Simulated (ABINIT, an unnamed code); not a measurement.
# Quasiparticle gap of NaCl (Fm-3m) in ABINIT, part 2 of 3

Aim: the G0W0 gap of NaCl (Fm-3m) on PBE, step by step.

ABINIT 10.8.3.22 (patched build); PBE and many-body steps on it, plane waves. Known limits of the many-body steps: not at the basis limit; coarse k mesh.

So far. Step 2 (Ground state): The gap is direct, at Γ.

The database entry behind the starting cell differs from later determinations by our own check (an axis about 0.4 % short against later determinations), so it need not match the best structure at ambient conditions.

## (3) Bands along the symmetry lines

Level of this step: DFT, PBE, plane waves, norm-conserving pseudopotentials (ABINIT).

The cheap functional maps the bands first; the places of the edges decide which points the dearer methods must see.

Input file run.abi:

```
acell 3*1.0 Angstrom
rprim 
  0.000000000000 2.810000000000 2.810000000000
  2.810000000000 0.000000000000 2.810000000000
  2.810000000000 2.810000000000 0.000000000000
ntypat 2
znucl 11 17
natom 2
typat 1 2
xred 
  0.000000000000 0.000000000000 0.000000000000
  0.500000000000 0.500000000000 0.500000000000
pp_dirpath "pseudos"
pseudos "Na.upf, Cl.upf"
ecut 38
iscf -2
irdden 1
kptopt 0
nkpt 50
kpt 
  0.00000000 0.00000000 0.00000000
  0.06250000 0.00000000 0.06250000
  0.12500000 0.00000000 0.12500000
  0.18750000 0.00000000 0.18750000
  0.25000000 0.00000000 0.25000000
  0.31250000 0.00000000 0.31250000
  0.37500000 0.00000000 0.37500000
  0.43750000 0.00000000 0.43750000
  0.50000000 0.00000000 0.50000000
  0.51562500 0.03125000 0.51562500
  0.53125000 0.06250000 0.53125000
  0.54687500 0.09375000 0.54687500
  0.56250000 0.12500000 0.56250000
  0.57812500 0.15625000 0.57812500
  0.59375000 0.18750000 0.59375000
  0.60937500 0.21875000 0.60937500
  0.62500000 0.25000000 0.62500000
  0.37500000 0.37500000 0.75000000
  0.32812500 0.32812500 0.65625000
  0.28125000 0.28125000 0.56250000
  0.23437500 0.23437500 0.46875000
  0.18750000 0.18750000 0.37500000
  0.14062500 0.14062500 0.28125000
  0.09375000 0.09375000 0.18750000
  0.04687500 0.04687500 0.09375000
  0.00000000 0.00000000 0.00000000
  0.06250000 0.06250000 0.06250000
  0.12500000 0.12500000 0.12500000
  0.18750000 0.18750000 0.18750000
  0.25000000 0.25000000 0.25000000
  0.31250000 0.31250000 0.31250000
  0.37500000 0.37500000 0.37500000
  0.43750000 0.43750000 0.43750000
  0.50000000 0.50000000 0.50000000
  0.50000000 0.46875000 0.53125000
  0.50000000 0.43750000 0.56250000
  0.50000000 0.40625000 0.59375000
  0.50000000 0.37500000 0.62500000
  0.50000000 0.34375000 0.65625000
  0.50000000 0.31250000 0.68750000
  0.50000000 0.28125000 0.71875000
  0.50000000 0.25000000 0.75000000
  0.50000000 0.21875000 0.71875000
  0.50000000 0.18750000 0.68750000
  0.50000000 0.15625000 0.65625000
  0.50000000 0.12500000 0.62500000
  0.50000000 0.09375000 0.59375000
  0.50000000 0.06250000 0.56250000
  0.50000000 0.03125000 0.53125000
  0.50000000 0.00000000 0.50000000
istwfk *1
nband 15
nbdbuf 2
tolwfr 1e-08
nstep 40
prtwf 0
prtvol 0
indata_prefix "in"
outdata_prefix "out"
tmpdata_prefix "tmp"
```

The run is started by

```sh
abinit run.abi > log
```

Numbers of over 12 decimals in the logs are rounded to 6 here.

What it wrote:

```text
.Version 10.8.3.22 of ABINIT. v10.8.2 released Aug 2026.

 Symmetries : space group Fm -3 m (#225); Bravais cF (face-center cubic)
[... echo of the input left out ...]
== DATASET  1 ==================================================================
-   mpi_nproc: 1, omp_nthreads: -1 (-1 if OMP is not activated)

--- !DatasetInfo
iteration_state: {dtset: 1, }
dimensions: {natom: 2, nkpt: 50, mband: 15, nsppol: 1, nspinor: 1, nspden: 1, mpw: 3383, }
cutoff_energies: {ecut:  38.0, pawecutdg:  -1.0, }
electrons: {nelect:   1.60000000E+01, charge:   0.00000000E+00, occopt:   1.00000000E+00, tsmear:   1.00000000E-02, }

 Real(R)+Recip(G) space primitive vectors, cartesian coordinates (Bohr,Bohr^-1):
 R(1)=  0.0000000  5.3101304  5.3101304  G(1)= -0.0941596  0.0941596  0.0941596
 R(2)=  5.3101304  0.0000000  5.3101304  G(2)=  0.0941596 -0.0941596  0.0941596
 R(3)=  5.3101304  5.3101304  0.0000000  G(3)=  0.0941596  0.0941596 -0.0941596
 Unit cell volume ucvol=  2.9946465E+02 bohr^3
 Angles (23,13,12)=  6.00000000E+01  6.00000000E+01  6.00000000E+01 degrees

 getcut: wavevector=  0.0000  0.0000  0.0000  ngfft=  45  45  45
         ecut(hartree)=     38.000   => boxcut(ratio)=   2.11142

--- Pseudopotential description ------------------------------------------------
- Na Generated using ONCVPSP code by D. R. Hamann
- 11.00000   9.00000  171031                  znucl, zion, pspdat
12 -101130 1 -1 1992                          pspcod,pspxc,lmax,lloc,mmax
     nproj     2     2     0
  pspatm : epsatm=    9.36084378
         --- l  ekb(1:nproj) -->
             0    2.667291   -0.676599
             1   -6.743718   -2.407365
 pspatm: atomic psp has been read  and splines computed

- Cl Generated using ONCVPSP code by D. R. Hamann
- 17.00000   7.00000  171031                  znucl, zion, pspdat
12 -101130 2 -1 1028                          pspcod,pspxc,lmax,lloc,mmax
     nproj     2     2     2
  pspatm : epsatm=    9.12776517
         --- l  ekb(1:nproj) -->
             0    8.139296    0.698720
[...]
pspatm: atomic psp has been read  and splines computed

--------------------------------------------------------------------------------

================================================================================
 prteigrs : about to open file out_EIG
 Non-SCF case, kpt    1 (  0.00000  0.00000  0.00000), residuals and eigenvalues=
  2.58E-09  1.15E-09  3.77E-09  7.43E-09  2.51E-09  1.33E-09  6.31E-09  9.73E-09
  3.49E-09  2.08E-09  2.26E-09  7.12E-09  3.05E-09  6.99E-09  7.82E-09
 -1.8170E+00 -7.8519E-01 -7.8519E-01 -7.8519E-01 -4.8579E-01 -1.9794E-02
 -1.9794E-02 -1.9794E-02  1.6946E-01  3.8673E-01  3.8673E-01  3.8673E-01
[...]
Non-SCF case, kpt    2 (  0.06250  0.00000  0.06250), residuals and eigenvalues=
  3.04E-09  4.70E-09  1.48E-09  3.14E-09  3.80E-09  7.14E-09  3.57E-09  5.97E-09
[...]
8.37E-09  7.83E-09  2.01E-09  2.43E-09  5.74E-09  3.45E-09  1.93E-09  3.70E-09
  9.69E-09  1.43E-09  7.80E-09  7.66E-09  8.39E-09  2.32E-09  3.73E-06
[...]
Non-SCF case, kpt   49 (  0.50000  0.03125  0.53125), residuals and eigenvalues=
[...]
Non-SCF case, kpt   50 (  0.50000  0.00000  0.50000), residuals and eigenvalues=
[...]
-1.8170E+00 -7.8596E-01 -7.8550E-01 -7.8550E-01 -4.7135E-01 -8.1725E-02
 -4.2038E-02 -4.2038E-02  2.5761E-01  2.7614E-01  3.9902E-01  5.2701E-01
[...]
--- !ResultsGS
iteration_state: {dtset: 1, }
comment   : Summary of ground state results
lattice_vectors:
- [  0.0000000,   5.3101304,   5.3101304, ]
- [  5.3101304,   0.0000000,   5.3101304, ]
- [  5.3101304,   5.3101304,   0.0000000, ]
lattice_lengths: [   7.50966,    7.50966,    7.50966, ]
lattice_angles: [ 60.000,  60.000,  60.000, ] # degrees, (23, 13, 12)
lattice_volume:   2.9946465E+02
convergence: {deltae:  0.000E+00, res2:  0.000E+00, residm:  9.952E-09, diffor:  0.000E+00, }
etotal    :  -6.22461254E+01
entropy   :   0.00000000E+00
fermie    :  -1.97941144E-02
cartesian_stress_tensor: null
pressure_GPa: null
xred      :
- [  0.0000E+00,   0.0000E+00,   0.0000E+00, Na]
- [  5.0000E-01,   5.0000E-01,   5.0000E-01, Cl]
cartesian_forces: null
force_length_stats: {min: null, max: null, mean: null, }

 Integrated electronic density in atomic spheres:
 ------------------------------------------------
 Atom  Sphere_radius  Integrated_density
[...]
================================================================================

 ----iterations are completed or convergence reached----

 Mean square residual over all n,k,spin=   45.837E-10; max=  99.517E-10
 reduced coordinates (array xred) for    2 atoms
       0.000000000000      0.000000000000      0.000000000000
       0.500000000000      0.500000000000      0.500000000000

 cartesian coordinates (angstrom) at end:
    1      0.000000     0.000000     0.000000
    2      2.810000     2.810000     2.810000
 length scales=  1.889726125908  1.889726125908  1.889726125908 bohr
              =  1.000000000000  1.000000000000  1.000000000000 angstroms
 prteigrs : about to open file out_EIG
 Eigenvalues (hartree) for nkpt=  50  k points:
 kpt#   1, nband= 15, wtk=  1.00000, kpt=  0.0000  0.0000  0.0000 (reduced coord)
[...]
kpt#   2, nband= 15, wtk=  1.00000, kpt=  0.0625  0.0000  0.0625 (reduced coord)
[...]
kpt#   3, nband= 15, wtk=  1.00000, kpt=  0.1250  0.0000  0.1250 (reduced coord)
[...]
kpt#  49, nband= 15, wtk=  1.00000, kpt=  0.5000  0.0313  0.5313 (reduced coord)
  -1.81699   -0.78595   -0.78551   -0.78551   -0.47133   -0.08141   -0.04252   -0.04227
   0.25891    0.27732    0.39778    0.51051    0.52752    0.54647    0.59143
 kpt#  50, nband= 15, wtk=  1.00000, kpt=  0.5000  0.0000  0.5000 (reduced coord)
  -1.81699   -0.78596   -0.78550   -0.78550   -0.47135   -0.08172   -0.04204   -0.04204
   0.25761    0.27614    0.39902    0.52701    0.52701    0.53315    0.59152

== END DATASET(S) ==============================================================
================================================================================

 -outvars: echo values of variables after computation  --------
            nband          15
             nkpt          50
          spgroup         225
 [... the other variables as echoed above ...]

 Calculation completed.
```

This step gave:

```yaml
gap: 5.150 eV
k_of_the_valence_top: 0, 0, 0
k_of_the_conduction_bottom: 0, 0, 0
least_direct_gap: 5.150 eV
```

The gap is 5.150 eV, as in the run before at this level.

The electronic bands at the labelled points (eV, zero at the top of the highest filled band; v1 is the highest filled band, c1 the lowest empty one):

```
    point      v4     v3     v2     v1    c1     c2     c3     c4
        Γ  -12.68   0.00   0.00   0.00  5.15  11.06  11.06  11.06
  halfway  -12.47  -1.08  -0.32  -0.32  7.13   9.10  10.83  12.41
        X  -12.29  -1.69  -0.61  -0.61  7.55   8.05  11.40  14.88
  halfway  -12.28  -1.62  -0.77  -0.58  7.79   8.33  11.15  13.72
        U  -12.28  -1.43  -1.13  -0.50  8.24   9.04  10.59  12.74
jump to K  -12.28  -1.43  -1.13  -0.50  8.24   9.04  10.59  12.74
  halfway  -12.45  -1.24  -0.48  -0.16  7.32   9.68  10.76  11.84
        Γ  -12.68   0.00   0.00   0.00  5.15  11.06  11.06  11.06
  halfway  -12.51  -1.11  -0.14  -0.14  6.62  10.01  11.34  11.34
        L  -12.34  -1.95  -0.27  -0.27  7.28  10.72  10.92  10.92
  halfway  -12.30  -1.67  -0.77  -0.42  8.34   9.55  10.28  11.69
        W  -12.27  -1.20  -1.20  -0.76  8.84   9.71   9.71  11.37
  halfway  -12.28  -1.55  -0.80  -0.69  8.07   8.54  10.89  12.75
        X  -12.29  -1.69  -0.61  -0.61  7.55   8.05  11.40  14.88
```

The electronic bands as a text plot (rows in eV, shown from -8.0 to 11.1 only):

```
   10.8 |++   +++++    ++++     +    ++++++    +++++++       ++
   10.0 |  +++             ++++++++++      +++++    +++++++++
    9.2 |     ++         +++                          +++++++
    8.4 |       ++++++++++++++++                      +     +++++
    7.6 |       +++++++++       +              +++++++        +++
    6.8 |    +++                 ++         +++
    6.0 |  ++                      ++    +++
    5.2 |++                          ++++
    4.4 |
    3.6 |
    2.8 |
    2.0 |
    1.2 |
    0.4 |*                           ****
   -0.4 | ****************************  *************************
   -1.2 |     *****     ***********         ***        ********
   -2.0 |          *****                       ********        **
   -2.8 |
   -3.6 |
   -4.4 |
   -5.2 |
   -6.0 |
   -6.8 |
   -7.6 |
         Γ           X  U|K            Γ         L        W     X
```

## (4) Empty states on the mesh, 4×4×4 mesh, 33 bands

The sums over transitions need many empty states on a uniform mesh; this step solves for them.

Input file run.abi:

```
acell 3*1.0 Angstrom
rprim 
  0.000000000000 2.810000000000 2.810000000000
  2.810000000000 0.000000000000 2.810000000000
  2.810000000000 2.810000000000 0.000000000000
ntypat 2
znucl 11 17
natom 2
typat 1 2
xred 
  0.000000000000 0.000000000000 0.000000000000
  0.500000000000 0.500000000000 0.500000000000
pp_dirpath "pseudos"
pseudos "Na.upf, Cl.upf"
ecut 38
ngkpt 4 4 4
nshiftk 1
shiftk 0 0 0
kptopt 1
chksymbreak 0
iscf -2
irdden 1
istwfk *1
nband 33
nbdbuf 4
tolwfr 1e-09
nstep 60
prtvol 0
indata_prefix "in"
outdata_prefix "out"
tmpdata_prefix "tmp"
```

The run is started by

```sh
abinit run.abi > log
```

What it wrote:

```text
.Version 10.8.3.22 of ABINIT. v10.8.2 released Aug 2026.

 Symmetries : space group Fm -3 m (#225); Bravais cF (face-center cubic)
[... echo of the input left out ...]
== DATASET  1 ==================================================================
-   mpi_nproc: 1, omp_nthreads: -1 (-1 if OMP is not activated)

--- !DatasetInfo
iteration_state: {dtset: 1, }
dimensions: {natom: 2, nkpt: 8, mband: 33, nsppol: 1, nspinor: 1, nspden: 1, mpw: 3383, }
cutoff_energies: {ecut:  38.0, pawecutdg:  -1.0, }
electrons: {nelect:   1.60000000E+01, charge:   0.00000000E+00, occopt:   1.00000000E+00, tsmear:   1.00000000E-02, }

 Real(R)+Recip(G) space primitive vectors, cartesian coordinates (Bohr,Bohr^-1):
 R(1)=  0.0000000  5.3101304  5.3101304  G(1)= -0.0941596  0.0941596  0.0941596
 R(2)=  5.3101304  0.0000000  5.3101304  G(2)=  0.0941596 -0.0941596  0.0941596
 R(3)=  5.3101304  5.3101304  0.0000000  G(3)=  0.0941596  0.0941596 -0.0941596
 Unit cell volume ucvol=  2.9946465E+02 bohr^3
 Angles (23,13,12)=  6.00000000E+01  6.00000000E+01  6.00000000E+01 degrees

 getcut: wavevector=  0.0000  0.0000  0.0000  ngfft=  45  45  45
         ecut(hartree)=     38.000   => boxcut(ratio)=   2.11142

--- Pseudopotential description ------------------------------------------------
- Na Generated using ONCVPSP code by D. R. Hamann
- 11.00000   9.00000  171031                  znucl, zion, pspdat
12 -101130 1 -1 1992                          pspcod,pspxc,lmax,lloc,mmax
     nproj     2     2     0
  pspatm : epsatm=    9.36084378
         --- l  ekb(1:nproj) -->
             0    2.667291   -0.676599
             1   -6.743718   -2.407365
 pspatm: atomic psp has been read  and splines computed

- Cl Generated using ONCVPSP code by D. R. Hamann
- 17.00000   7.00000  171031                  znucl, zion, pspdat
12 -101130 2 -1 1028                          pspcod,pspxc,lmax,lloc,mmax
     nproj     2     2     2
  pspatm : epsatm=    9.12776517
         --- l  ekb(1:nproj) -->
             0    8.139296    0.698720
[...]
pspatm: atomic psp has been read  and splines computed

--------------------------------------------------------------------------------

================================================================================
 prteigrs : about to open file out_EIG
 Non-SCF case, kpt    1 (  0.00000  0.00000  0.00000), residuals and eigenvalues=
  2.95E-10  1.16E-10  1.90E-10  1.46E-10  1.95E-10  1.29E-10  4.93E-10  9.70E-10
  1.83E-10  1.04E-10  6.29E-10  7.90E-10  1.30E-10  7.96E-10  8.71E-10  1.95E-10
  5.71E-10  7.56E-10  1.33E-10  1.25E-10  2.74E-10  3.92E-10  2.50E-10  1.73E-10
[...]
4.73E-07
 -1.8170E+00 -7.8519E-01 -7.8519E-01 -7.8519E-01 -4.8579E-01 -1.9794E-02
 -1.9794E-02 -1.9794E-02  1.6946E-01  3.8673E-01  3.8673E-01  3.8673E-01
  4.6359E-01  4.6359E-01  5.2942E-01  6.1328E-01  6.1328E-01  6.1328E-01
  8.6349E-01  9.2179E-01  9.2179E-01  9.2179E-01  9.9486E-01  9.9486E-01
  9.9486E-01  1.0605E+00  1.0605E+00  1.2483E+00  1.2483E+00  1.2483E+00
[...]
prteigrs : prtvol=0 or 1, do not print more k-points.

--- !ResultsGS
iteration_state: {dtset: 1, }
comment   : Summary of ground state results
lattice_vectors:
- [  0.0000000,   5.3101304,   5.3101304, ]
- [  5.3101304,   0.0000000,   5.3101304, ]
- [  5.3101304,   5.3101304,   0.0000000, ]
lattice_lengths: [   7.50966,    7.50966,    7.50966, ]
lattice_angles: [ 60.000,  60.000,  60.000, ] # degrees, (23, 13, 12)
lattice_volume:   2.9946465E+02
convergence: {deltae:  0.000E+00, res2:  0.000E+00, residm:  9.818E-10, diffor:  0.000E+00, }
etotal    :  -6.22461254E+01
entropy   :   0.00000000E+00
fermie    :  -1.97941144E-02
cartesian_stress_tensor: null
pressure_GPa: null
xred      :
- [  0.0000E+00,   0.0000E+00,   0.0000E+00, Na]
- [  5.0000E-01,   5.0000E-01,   5.0000E-01, Cl]
cartesian_forces: null
force_length_stats: {min: null, max: null, mean: null, }

 Integrated electronic density in atomic spheres:
 ------------------------------------------------
 Atom  Sphere_radius  Integrated_density
[...]
================================================================================

 ----iterations are completed or convergence reached----

 Mean square residual over all n,k,spin=   36.519E-11; max=  98.183E-11
 reduced coordinates (array xred) for    2 atoms
       0.000000000000      0.000000000000      0.000000000000
       0.500000000000      0.500000000000      0.500000000000

 cartesian coordinates (angstrom) at end:
    1      0.000000     0.000000     0.000000
    2      2.810000     2.810000     2.810000
 length scales=  1.889726125908  1.889726125908  1.889726125908 bohr
              =  1.000000000000  1.000000000000  1.000000000000 angstroms
 prteigrs : about to open file out_EIG
 Eigenvalues (hartree) for nkpt=   8  k points:
 kpt#   1, nband= 33, wtk=  0.01563, kpt=  0.0000  0.0000  0.0000 (reduced coord)
[...]
0.61328    0.61328    0.86349    0.92179    0.92179    0.92179    0.99486    0.99486
   0.99486    1.06047    1.06047    1.24826    1.24826    1.24826    1.32802    1.32802
   1.36139
 prteigrs : prtvol=0 or 1, do not print more k-points.

== END DATASET(S) ==============================================================
================================================================================

 -outvars: echo values of variables after computation  --------
            nband          33
             nkpt           8
          spgroup         225
 [... the other variables as echoed above ...]

 Calculation completed.
```

Numbers from this step:

```
gap                                                           : 5.150 eV
k of the valence top                                          : 0, 0, 0
k of the conduction bottom                                    : 0, 0, 0
least direct gap                                              : 5.150 eV
k points computed                                             : 8
lowest point of the top converged band, above the valence top : 31.76 eV
```

On this mesh the gap is 5.150 eV.

## (5) Screening, 4×4×4 mesh, 29 bands, screening to 98 eV

The RPA dielectric matrix is built and inverted for each q.

This step: RPA screening on PBE, plane waves, norm-conserving pseudopotentials.

Changes to run.abi since step 4:

```diff
@@ -20,10 +20,11 @@
 chksymbreak 0
-iscf -2
-irdden 1
 istwfk *1
-nband 33
-nbdbuf 4
-tolwfr 1e-09
-nstep 60
-prtvol 0
+occopt 1
+irdwfk 1
+optdriver 3
+nband 29
+ecuteps 3.6
+inclvkb 2
+awtr 1
+symchi 1
 indata_prefix "in"
```

The run is started by

```sh
abinit run.abi > log
```

What it wrote:

```text
.Version 10.8.3.22 of ABINIT. v10.8.2 released Aug 2026.

 Symmetries : space group Fm -3 m (#225); Bravais cF (face-center cubic)
[... echo of the input left out ...]
== DATASET  1 ==================================================================
-   mpi_nproc: 1, omp_nthreads: -1 (-1 if OMP is not activated)

--- !DatasetInfo
iteration_state: {dtset: 1, }
dimensions: {natom: 2, nkpt: 8, mband: 29, nsppol: 1, nspinor: 1, nspden: 1, mpw: 3383, }
cutoff_energies: {ecut:  38.0, pawecutdg:  -1.0, }
electrons: {nelect:   1.60000000E+01, charge:   0.00000000E+00, occopt:   1.00000000E+00, tsmear:   1.00000000E-02, }

 SCREENING: Calculation of the susceptibility and dielectric matrices

 Based on a program developped by R.W. Godby, V. Olevano, G. Onida, and L. Reining.
 Incorporated in ABINIT by V. Olevano, G.-M. Rignanese, and M. Torrent.
.Using double precision arithmetic ; gwpc =  8

[... cell and pseudopotentials left out ...]
--------------------------------------------------------------------------------

 ==== K-mesh for the wavefunctions ====
 Number of points in the irreducible wedge :     8
[... list of points left out ...]
 Together with 48 symmetry operations and time-reversal symmetry
 yields    64 points in the full Brillouin Zone.

 ==== Q-mesh for the screening function ====
 Number of points in the irreducible wedge :     8
[... list of points left out ...]
 Together with 48 symmetry operations and time-reversal symmetry
 yields    64 points in the full Brillouin Zone.

 setmesh: FFT mesh size selected  =    27x   27x   27
          total number of points  =        19683

 vcoul_init : cutoff-mode = AUXILIARY_FUNCTION
 q-points for optical limit:   1
     1)      0.000010    0.000020    0.000030

- screening: taking advantage of time-reversal symmetry
- Maximum band index for partially occupied states nbvw = 8
- Remaining bands to be divided among processors   nbcw = 21
- Number of bands treated by each node ~21

 Number of electrons calculated from density =   16.0000; Expected =   16.0000
 average of density, n =  0.053429
 r_s =    1.6471
 omega_plasma =   22.2968 [eV]

 calculating chi0 at frequencies [eV] :
  1    0.000000E+00    0.000000E+00
  2    0.000000E+00    2.229681E+01

--------------------------------------------------------------------------------
  q-point number  1        q = ( 0.000000, 0.000000, 0.000000) [r.l.u.]
--------------------------------------------------------------------------------
[... chi0 elements left out ...]
 For q-point:  0.000010 0.000020 0.000030
  dielectric constant =   2.3510
  dielectric constant without local fields =   2.7674

  Average fulfillment of the sum rule on Im[epsilon] for q-point    1 :     28.95  [%]
[... wings left out ...]
  q-point number  2        q = ( 0.250000, 0.000000, 0.000000) [r.l.u.]
--------------------------------------------------------------------------------
[... chi0 elements left out ...]
  Average fulfillment of the sum rule on Im[epsilon] for q-point    2 :     44.33  [%]

 [... 6 further q-points ...]
```

Numbers from this step:

```
ε∞ with local fields, on this mesh, along the program's q direction : 2.351
the same without local fields                                       : 2.767
plasma frequency                                                    : 22.30 eV
plane waves in the screening matrix                                 : 113
```

Local fields lower ε∞ by 15 %. On a Γ-centred mesh this coarse the value itself is usually too large, while a short band sum pulls it down.

(Continued in part 3 of 3.)

[Paths, hosts, dates, memory and timing lines, banners, echoed tables and standing remarks are left out of the program output.]

[Logs are printed without paths, hosts, clocks, repeated set-up lines and the standing remarks that a program may print on its own settings, such as how far it seeks lower states.]

[Runs of the session that timed out or met a known fault of the program may be left out.]

[Hosts, paths, dates, database ids (printed as entryN), source tags and the programs' standing remarks are cut or masked in the printed files.]

[G0W0 gaps are taken among the corrected bands and points alone; a level outside them can change the order at an edge.]

[Where the unnamed code stands beside ABINIT at settings called matched, ABINIT's density can come from a denser mesh and the files from another edition; pairs whose starting gaps differed by over 0.03 eV were left out, so agreement reads better than it is.]
